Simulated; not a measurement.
# Angle-resolved view of trilayer T-CdCl2, part 2 of 4

Wanted: the bands by layer, the work function or ionisation potential, and valence spectra of trilayer T-CdCl2. Spin–orbit coupling is left out of the bands unless a step names it.

DFT, PBEsol, plane-wave PAW, default files, scalar-relativistic.

So far, gap on the k-mesh (eV): step 2 (relaxing the atoms) 3.55.

## Step 3: Layer-resolved bands, DOS and potential (continued)

A(k,E), middle over k along the path and E. Zero: valence-band maximum.

Ten even steps from '0' (0.02 eV⁻¹) to '9' (2.76 eV⁻¹), each cell a mean:
```
344444321000000001121111123343
000001133221112233333322222000
000000001211111210000011000000
000000000011111000000000000000
000000000000000000000000000000
000000000000000000000000000000
000000000000000000000000000000
000000000000000000000000000000
000000000000000000000000000000
000000000000100000000000000000
223333444567876655555555443332
665555678999999865544444555666
112346656898889998643333332211
334444566421112455666666654333
776556531000000013432222345677
655542111222222211134322234556
112223443322222234433444443211
444332100000000000122334444444
000000000000000000000000000000
000000000000000000000000000000
000000000000000000000000000000
444433222222222222234566665444
```
Columns: k along the path (Å⁻¹) from 0 to 2.57; rows upwards: E (eV) from -5.88 to 5.43.

Peaks of A(k,E) at the labelled points: for each region the eleven nearest the zero at most, each over 6 % of that point's highest, and the highest may be left out; weight and spread sum the levels within three half widths or 0.3 eV, so near peaks share levels. Peaks of the spectral function, the first 40 of 57 rows:

```csv
point,weight on,E (eV),A (1/eV),weight near the peak,rms spread of levels (eV)
K,total,-3.52,6.555,3,0.023
K,total,-2.24,10.05,9,0.229
K,total,-1.86,7.966,6,0.18
K,total,-0.36,9.834,6,0.09
K,total,5.36,6.361,3,0.002
K,top,-3.5,1.34,0.598,0.005
K,top,-2.22,2.273,1.823,0.213
K,top,-1.86,1.614,1.37,0.179
K,top,-0.36,2.065,1.214,0.084
K,top,5.38,1.451,0.684,0
K,middle,-3.56,2.132,0.959,0.008
K,middle,-2.38,3.288,1.746,0.089
K,middle,-1.84,2.466,1.431,0.166
K,middle,-0.44,2.493,1.688,0.107
K,middle,-0.3,2.491,1.688,0.107
K,middle,5.36,1.99,0.937,0
Γ,total,-2.78,3.519,3,0.194
Γ,total,-2.56,3.134,3,0.194
Γ,total,-0.76,14.32,8,0.153
Γ,total,-0.16,13.89,7,0.061
Γ,total,3.56,2.513,2,0.206
Γ,total,3.96,2.638,2,0.206
Γ,total,4.44,2.465,1,0
Γ,top,-2.78,0.9,0.655,0.17
Γ,top,-0.74,2.8,1.302,0.045
Γ,top,-0.14,2.787,1.368,0.055
Γ,top,3.56,0.489,0.509,0.196
Γ,top,3.96,0.792,0.509,0.196
Γ,top,4.44,0.454,0.17,0
Γ,middle,-3,1.088,0.473,0.046
Γ,middle,-2.54,0.9,0.367,0.06
Γ,middle,-0.8,3.841,2.282,0.158
Γ,middle,-0.18,4.419,2.283,0.065
Γ,middle,3.56,0.869,0.408,0.099
Γ,middle,4.46,1.088,0.488,0
M,total,-3.44,5.015,4,0.217
M,total,-2.82,4.826,3,0.13
M,total,-1.6,7.89,6,0.202
M,total,-0.22,7.625,6,0.188
M,total,4.54,3.036,3,0.193
```

The DOS has structure finer than the step of the table below, so its rows give means over 1 eV, whole bins alone (the curve runs from -15.7 to 8.54 eV). Peaks (eV: height): total -13.2: 31.5, -6.1: 60.1, -0.3: 20.7, 5.0: 9.51; Cl 3p -6.4: 2.82, -1.7: 11.2, -0.3: 19.3, 5.0: 2.79; Cd 4d -6.1: 57.9; Cd 5s -13.6: 0.794, -3.5: 2.55, 5.0: 5.69; Cl 3s -13.2: 30.2.

* holds the states left over by the projection beside any projected weight of its own. DOS against E, zero at the valence-band maximum; means over each step; values in states/eV/cell:

```csv
E (eV),total,Cl 3p,Cd 4d,Cd 5s,Cl 3s,Cd 5p*
-15,0,0,0,0,0,0
-14,1.68,0.0118,0.00516,0.229,1.43,3.8e-4
-13,10.3,0.0477,0.226,0.206,9.82,0.00274
-12,0,0,0,0,0,0
-11,0,0,0,0,0,0
-10,0,0,0,0,0,0
-9,0,0,0,0,0,0
-8,0,0,0,0,0,0
-7,2.76,0.215,2.53,0.00229,0.00824,0.00481
-6,27.2,1.11,25.8,0.0414,0.212,0.0289
-5,0,0,0,0,0,0
-4,1.23,0.817,0.0555,0.338,0.0167,0.00569
-3,6.85,5.15,0.241,1.16,0.207,0.0964
-2,8.37,7.86,0.208,0.0309,0.0280,0.240
-1,9.97,9.49,0.274,0.0211,0.0208,0.162
0,9.58,8.94,0.582,0.00472,0.00538,0.0466
1,0,0,0,0,0,0
2,0,0,0,0,0,0
3,0.00466,8.8e-4,0,0.00303,6.8e-4,5.8e-5
4,0.530,0.135,6.4e-4,0.327,0.0525,0.0158
5,5.42,1.59,0.00379,3.25,0.162,0.415
6,0.399,0.0168,7.9e-5,0.0301,9.8e-4,0.351
7,3.54,0.0602,6.1e-4,0.0544,0.00923,3.42
8,5.00,0.0899,0.00105,0.0377,0.00571,4.87
```

Sums over each group's atoms; a table of it gives point samples, which can step over narrow peaks. Table of DOS of the group by E, zero at the valence-band maximum; 7 of 12 lines; values in states/eV:

| E (eV) | other layers: Cl 3p | layer 2: Cd 4d | other layers: Cd 4d | middle: Cd 4d | layer 1: Cl 3p | layer 3: Cl 3p | middle: Cd 5s |
| --- | --- | --- | --- | --- | --- | --- | --- |
| -15 | 0 | 0 | 0 | 0 | 0 | 0 | 0 |
| -14 | 6.8e-4 | 5.8e-5 | 5.8e-5 | 1.1e-4 | 1.6e-4 | 9.3e-5 | 0.0193 |
| -13 | 0.0263 | 0.115 | 0.115 | 0.0836 | 0.00612 | 0.00665 | 0.00955 |
| -12 | 0 | 0 | 0 | 0 | 0 | 0 | 0 |
| -11 | 0 | 0 | 0 | 0 | 0 | 0 | 0 |
| -10 | 0 | 0 | 0 | 0 | 0 | 0 | 0 |
| -9 | 0 | 0 | 0 | 0 | 0 | 0 | 0 |
| -8 | 0 | 0 | 0 | 0 | 0 | 0 | 0 |
| -7 | 4.2e-4 | 0.00168 | 0.00168 | 0.00306 | 7.2e-5 | 7.7e-5 | 0 |
| -6 | 0.686 | 15.2 | 15.2 | 14.0 | 0.180 | 0.182 | 0.0156 |
| -5 | 0 | 0 | 0 | 0 | 0 | 0 | 0 |
| -4 | 0.00742 | 1.6e-4 | 1.6e-4 | 4.4e-4 | 7.1e-4 | 0.00124 | 0.00228 |
| -3 | 3.30 | 0.0735 | 0.0735 | 0.0921 | 0.676 | 0.782 | 0.374 |
| -2 | 4.96 | 0.0729 | 0.0729 | 0.0794 | 1.15 | 1.22 | 0.0129 |
| -1 | 5.45 | 0.0474 | 0.0474 | 0.0489 | 1.42 | 1.27 | 0.00730 |
| 0 | 7.22 | 0.179 | 0.179 | 0.264 | 1.21 | 1.64 | 0.00113 |
| 1 | 0 | 0 | 0 | 0 | 0 | 0 | 0 |
| 2 | 0 | 0 | 0 | 0 | 0 | 0 | 0 |
| 3 | 0 | 0 | 0 | 0 | 0 | 0 | 0 |
| 4 | 0.0426 | 1.6e-4 | 1.6e-4 | 6.9e-5 | 0.0143 | 0.0134 | 0.0359 |
| 5 | 1.77 | 0.00221 | 0.00221 | 0.00223 | 0.446 | 0.447 | 1.80 |
| 6 | 6.2e-4 | 0 | 0 | 0 | 8.4e-5 | 1.9e-4 | 1.5e-4 |
| 7 | 0.0362 | 1.9e-4 | 1.9e-4 | 2.1e-4 | 0.0120 | 0.0108 | 0.0146 |
| 8 | 0.0740 | 2.8e-4 | 2.8e-4 | 3.6e-4 | 0.0157 | 0.0146 | 0.0167 |

This run's widths, added to any smearing of the DOS itself: Gaussian 0.1 eV, Lorentzian 0.05 eV plus 0.03 an eV of depth. The intensity by binding energy, zero at the valence-band maximum; values in % of the maximum within 13 eV:

| binding energy (eV) | 21.2 eV | 100 eV | 1486.7 eV | 5950 eV |
| --- | --- | --- | --- | --- |
| -1.0 | 0.629 | 0.634 | 0.127 | 0.133 |
| -0.5 | 1.48 | 1.45 | 0.231 | 0.229 |
| 0.0 | 45.7 | 41.1 | 5.65 | 5.10 |
| 0.5 | 70.6 | 70.6 | 7.67 | 6.70 |
| 1.0 | 44.4 | 43.6 | 4.14 | 3.62 |
| 1.5 | 54.0 | 52.8 | 5.04 | 4.48 |
| 2.0 | 37.3 | 35.7 | 3.87 | 3.58 |
| 2.5 | 30.2 | 29.2 | 3.35 | 3.37 |
| 3.0 | 22.9 | 23.2 | 3.55 | 5.79 |
| 3.5 | 22.2 | 22.0 | 3.82 | 6.97 |
| 4.0 | 2.16 | 2.20 | 0.894 | 1.12 |
| 4.5 | 1.30 | 1.45 | 1.15 | 1.23 |
| 5.0 | 1.78 | 2.06 | 2.25 | 2.30 |
| 5.5 | 5.16 | 6.03 | 7.64 | 7.66 |
| 6.0 | 53.3 | 62.3 | 82.9 | 82.7 |
| 6.5 | 39.3 | 44.3 | 56.2 | 56.3 |
| 7.0 | 4.14 | 4.76 | 5.95 | 6.01 |
| 7.5 | 1.37 | 1.66 | 1.95 | 2.02 |
| 8.0 | 0.712 | 0.935 | 1.01 | 1.08 |
| 8.5 | 0.445 | 0.662 | 0.634 | 0.726 |
| 9.0 | 0.308 | 0.548 | 0.455 | 0.569 |
| 9.5 | 0.228 | 0.517 | 0.364 | 0.509 |
| 10.0 | 0.177 | 0.547 | 0.322 | 0.515 |
| 10.5 | 0.142 | 0.649 | 0.321 | 0.590 |
| 11.0 | 0.116 | 0.870 | 0.366 | 0.768 |
| 11.5 | - | 1.35 | 0.497 | 1.16 |
| 12.0 | - | 2.59 | 0.865 | 2.19 |
| 12.5 | - | 7.50 | 2.33 | 6.15 |
| 13.0 | - | 42.3 | 12.7 | 33.9 |
| 13.5 | - | 30.1 | 10.3 | 28.9 |
| 14.0 | - | 7.24 | 2.55 | 7.16 |
| 14.5 | - | 2.42 | 0.839 | 2.27 |
| 15.0 | - | 1.23 | 0.431 | 1.13 |
| 15.5 | - | 0.751 | 0.269 | 0.683 |

Maxima picked by a test of local sharpness, so broad peaks and shoulders can be missing; peaks within 0.45 eV of a curve's cut are left out. Valence peaks, by row:

```
photon energy (eV)  binding energy (eV)  height (% of the maximum within 13 eV)  main shell  its share (%)
              21.2                6.133                                      65       Cd 4d          89.18
              21.2                3.383                                   26.57       Cl 3p          97.12
              21.2                2.483                                   30.49       Cl 3p          98.43
              21.2                1.583                                   53.76       Cl 3p          99.15
              21.2                1.383                                   54.92       Cl 3p          99.18
              21.2                0.283                                     100       Cl 3p          97.91
               100                13.18                                   54.52       Cl 3s           98.3
               100                6.133                                   75.26       Cd 4d          89.09
               100                3.383                                   27.05       Cl 3p          90.45
               100                2.483                                   29.39       Cl 3p          97.15
               100                1.383                                   54.22       Cl 3p          98.84
               100                0.283                                     100       Cl 3p          97.46
              1487                13.18                                   17.01       Cl 3s          94.57
              1487                6.133                                     100       Cd 4d          98.95
              1487                3.383                                   4.369       Cl 3p          48.12
              1487                0.233                                   11.12       Cl 3p          68.78
              5950                13.18                                   45.97       Cl 3s          97.01
              5950                6.133                                     100       Cd 4d          98.13
              5950                3.383                                   7.989       Cd 5s          53.78
              5950                0.233                                   9.587       Cl 3p          63.79
```

The planar mean, electrostatic potential oscillates, so the rows of the table below give means over windows of 1 Å about each position, cut where the curve ends. Its maxima inside the range that stand out by 2 % of the span (Å: eV): 8.6: -1.50, 9.8: -1.66, 12.0: 7.19, 14.2: -1.61, 15.4: -1.61, 17.6: 7.19, 19.8: -1.66, 21.0: -1.50. Its minima: 8.0: -2.95, 9.2: -2.98, 10.5: -3.08, 13.4: -3.05, 14.8: -3.02, 16.1: -3.05, 19.1: -3.08, 20.4: -2.98, 21.6: -2.95.

From the valence-band maximum. The planar mean, electrostatic potential by z; means over each step:

z (Å), planar mean, electrostatic potential (eV) and a bar from the least value:
```
        0       7.84 ##############################
        1       7.84 ##############################
        2       7.84 ##############################
        3       7.84 ##############################
        4       7.84 ##############################
        5       7.83 ##############################
        6       7.70 ##############################
        7       4.40 ####################
        8      -2.27 
        9      -2.37 
       10      -2.22 #
       11       0.80 #########
       12       6.77 ###########################
       13       0.58 #########
       14      -2.20 #
       15      -2.40 
       16      -2.31 
       17       4.56 ####################
       18       5.44 #######################
       19      -2.06 #
       20      -2.29 
       21      -2.08 #
       22      -0.44 ######
       23       6.96 ###########################
       24       7.81 ##############################
       25       7.83 ##############################
       26       7.84 ##############################
       27       7.84 ##############################
       28       7.84 ##############################
       29       7.84 ##############################
```

The intensity has structure finer than the step of the table below, so its rows give means over 1 eV, whole bins alone (the curve runs from -15.7 to 1.44 eV). Peaks (eV: height): Cl K-beta -0.4: 99.9; Cl K-beta, E along x -0.4: 90.2; Cl K-beta, E along y -0.4: 90.2; Cl K-beta, E along z -0.4: 119; Cl L2,3 -13.2: 98.6.

Shapes are the site's partial DOS without matrix elements, which overweights lines from ligand s bands. Intensity against emission energy less the core level's binding energy, zero at the valence-band maximum; means over each step; values in % of the unpolarised maximum:

| emission energy less the core level's binding energy (eV) | Cl K-beta | Cl K-beta, E along x | Cl K-beta, E along y | Cl K-beta, E along z | Cl L2,3 |
| --- | --- | --- | --- | --- | --- |
| -15 | 0.254 | 0.234 | 0.234 | 0.293 | 3.06 |
| -14 | 0.416 | 0.320 | 0.320 | 0.606 | 24.3 |
| -13 | 0.553 | 0.402 | 0.402 | 0.854 | 63.6 |
| -12 | 0.438 | 0.409 | 0.409 | 0.498 | 6.57 |
| -11 | 0.499 | 0.499 | 0.499 | 0.498 | 1.72 |
| -10 | 0.644 | 0.658 | 0.658 | 0.615 | 0.803 |
| -9 | 0.911 | 0.946 | 0.946 | 0.840 | 0.473 |
| -8 | 1.55 | 1.65 | 1.65 | 1.35 | 0.331 |
| -7 | 4.88 | 5.45 | 5.45 | 3.73 | 0.485 |
| -6 | 8.23 | 8.60 | 8.60 | 7.48 | 1.75 |
| -5 | 5.39 | 5.66 | 5.66 | 4.85 | 0.241 |
| -4 | 16.5 | 18.3 | 18.3 | 12.8 | 0.396 |
| -3 | 44.2 | 44.8 | 44.8 | 43.0 | 1.76 |
| -2 | 68.9 | 73.4 | 73.4 | 59.7 | 0.401 |
| -1 | 86.5 | 85.0 | 85.0 | 89.4 | 0.261 |
| 0 | 68.8 | 61.2 | 61.2 | 83.8 | 0.110 |

Window up to 8.5 eV. Shell moments, by row:

```
element  shell  occupied states an atom  centre of occupied part (eV)  rms width of occupied part (eV)  centre up to the window's top (eV)  rms width up to the window's top (eV)
     Cl     3s                    1.958                        -12.87                            1.855                              -12.53                                  3.061
     Cl     3p                    5.607                        -1.609                            1.486                              -1.245                                  2.115
     Cd     5s                   0.6769                        -5.497                            4.222                               1.283                                  5.626
     Cd    5p*                    0.196                        -2.053                            1.549                               7.022                                  2.371
     Cd     4d                     9.99                        -6.034                            1.247                              -6.032                                  1.259
```

Shapes are the site's partial DOS without matrix elements, which overweights lines from ligand s bands. Emission peaks, by row:

| line | energy (eV) | height (%) |
| --- | --- | --- |
| Cl K-beta | -6.283 | 10.32 |
| Cl K-beta | -1.333 | 83.84 |
| Cl K-beta | -0.383 | 100 |
| Cl K-beta, E along x | -6.333 | 11.13 |
| Cl K-beta, E along x | -1.483 | 87.76 |
| Cl K-beta, E along x | -0.383 | 90.22 |
| Cl K-beta, E along y | -6.333 | 11.13 |
| Cl K-beta, E along y | -1.483 | 87.76 |
| Cl K-beta, E along y | -0.383 | 90.22 |
| Cl K-beta, E along z | -6.183 | 9.063 |
| Cl K-beta, E along z | -0.383 | 119.6 |
| Cl L2,3 | -13.18 | 100 |

Table of broadened DOS, unweighted empty DOS by E, zero at the valence-band maximum; read off at these points:

```
E (eV)  broadened DOS, unweighted empty DOS (states/eV/cell)
 -0.96                                                     0
 -0.76                                                     0
 -0.46                                                     0
 -0.26                                                     0
  0.04                                                     0
  0.24                                                     0
  0.44                                                     0
  0.74                                                     0
  0.94                                                     0
  1.24                                                     0
  1.44                                                     0
  1.64                                                     0
  1.94                                                     0
  2.14                                                     0
  2.44                                                     0
  2.64                                                1.0e-5
  2.84                                                2.3e-4
  3.14                                               0.00758
  3.34                                                0.0380
  3.64                                                 0.172
  3.84                                                 0.306
  4.14                                                 0.700
  4.34                                                  1.38
  4.54                                                  2.86
  4.84                                                  6.19
  5.04                                                  6.95
  5.34                                                  3.95
  5.54                                                  1.56
  5.74                                                 0.442
  6.04                                                 0.423
  6.24                                                 0.734
  6.54                                                  1.79
  6.74                                                  2.83
  6.94                                                  3.52
  7.24                                                  4.12
  7.44                                                  4.57
  7.74                                                  4.81
  7.94                                                  4.79
```

The spectra weight each projected shell by its atomic cross section (Dirac–Hartree–Slater) and angular factor, for unpolarised light with the analyser at 54.7° from the beam. Broadening, on top of any smearing of the DOS itself: a Gaussian of 0.1 eV and a Lorentzian of 0.05 eV plus 0.03 times the binding energy (full widths), Fermi edge at 300 K. Each atom is damped by exp[−depth/(λ cos θ)], θ = 75° from the normal, λ from the universal curve. Curves are cut 10 eV under the photon energy, above any shell that the free atom's threshold puts out of reach, or at the lower edge of the window: 11.2 eV at 21.2 eV, 15.7 eV at 100 eV, 15.7 eV at 1486.7 eV and 15.7 eV at 5950 eV. A star in tables and legends marks shells that hold the states left over by the projection (0.7 % of the filled ones), a stand-in for orbitals that the files don't project on. Dipole terms alone, which is rough above 3 keV; no background, satellites or final-state effects.

How the area divides among the shells (%):

```
shell  21.2 eV  100 eV  1486.7 eV  5950 eV
Cl 3s      0.0    18.8       14.2     31.5
Cl 3p     78.5    60.8       12.5      8.1
Cd 5s      0.0     0.3        0.7      3.1
Cd 4d     21.5    20.1       72.5     57.1
```

Cross sections used, in Mb an electron:

```csv
shell,21.2 eV,100 eV,1486.7 eV,5950 eV
Cl 3s,-,0.13,0.0012,4.5e-5
Cl 3p,2.7,0.15,3.8e-4,4.0e-6
Cd 5s,0.0084,0.020,3.6e-4,2.6e-5
Cd 4d,0.96,0.086,0.0026,3.2e-5
```

Regions along c: top from 19.7 to 25.8 Å, middle from 12.7 to 16.9 Å.

States with weight above 0.08 nearest the zero at K of the zone, within the window kept, -6.2 to 5.4 eV (levels that the program groups as degenerate share a row):

| E (eV) | weight, total | weight, top | weight, middle |
| --- | --- | --- | --- |
| -2.40 | 2.00 | 0.20 | 1.07 |
| -2.38 | 1.00 | 0.25 | 0.22 |
| -2.22 | 1.00 | 0.36 | 0.02 |
| -2.19 | 2.00 | 0.42 | 0.43 |
| -1.85 | 2.00 | 0.45 | 0.31 |
| -1.83 | 1.00 | 0.14 | 0.67 |
| -0.49 | 2.00 | 0.35 | 0.82 |
| -0.40 | 1.00 | 0.27 | 0.01 |
| -0.34 | 1.00 | 0.25 | 0.05 |
| -0.27 | 2.00 | 0.34 | 0.80 |

States with weight above 0.08 nearest the zero at Γ of the zone, within the window kept, -6.2 to 5.4 eV (levels that the program groups as degenerate share a row):

```csv
E (eV),"weight, total","weight, top","weight, middle"
-2.53,1.00,0.22,0.35
-1.20,1.00,0.19,0.34
-0.85,2.00,0.16,1.17
-0.77,2.00,0.49,0.02
-0.72,1.00,0.29,0.04
-0.71,2.00,0.36,0.72
-0.27,1.00,0.14,0.39
-0.21,2.00,0.30,1.10
-0.14,2.00,0.60,0.02
-0.09,2.00,0.32,0.78
```

States with weight above 0.08 nearest the zero at M of the zone, within the window kept, -6.2 to 5.4 eV (levels that the program groups as degenerate share a row):

```
E (eV)  weight, total  weight, top  weight, middle
 -1.59           1.00         0.18            0.38
 -1.57           1.00         0.17            0.41
 -1.37           1.00         0.29            0.02
 -1.17           1.00         0.14            0.40
 -0.57           1.00         0.18            0.39
 -0.31           1.00         0.15            0.49
 -0.27           1.00         0.31            0.02
 -0.17           1.00         0.29            0.01
 -0.06           1.00         0.14            0.44
  0.00           1.00         0.15            0.40
```

The largest force component on a free atom is 0.061 eV/Å. The relaxation held a dispersion term that this run leaves out, so the two needn't agree; the term doesn't enter the levels.

Run time: 19 s on 4 threads of Arm Neoverse V2, shared host (SCF, states at listed k-points and DOS, PBEsol, CdCl2, 9 atoms, k-mesh 12×12×1, cutoff 420 eV).

(Continued in part 3 of 4.)

[Logs are printed without paths, hosts, clocks, repeated set-up lines and the standing remarks that a program may print on its own settings, such as how far it seeks lower states.]

[Hosts, paths, dates, database ids (printed as entryN), source tags and the programs' standing remarks are cut or masked in the printed files.]

[Maps of the electrostatic potential energy from the program leave out the sawtooth potential of an applied field or a dipole correction, so their vacuum need not be flat; work functions include it.]
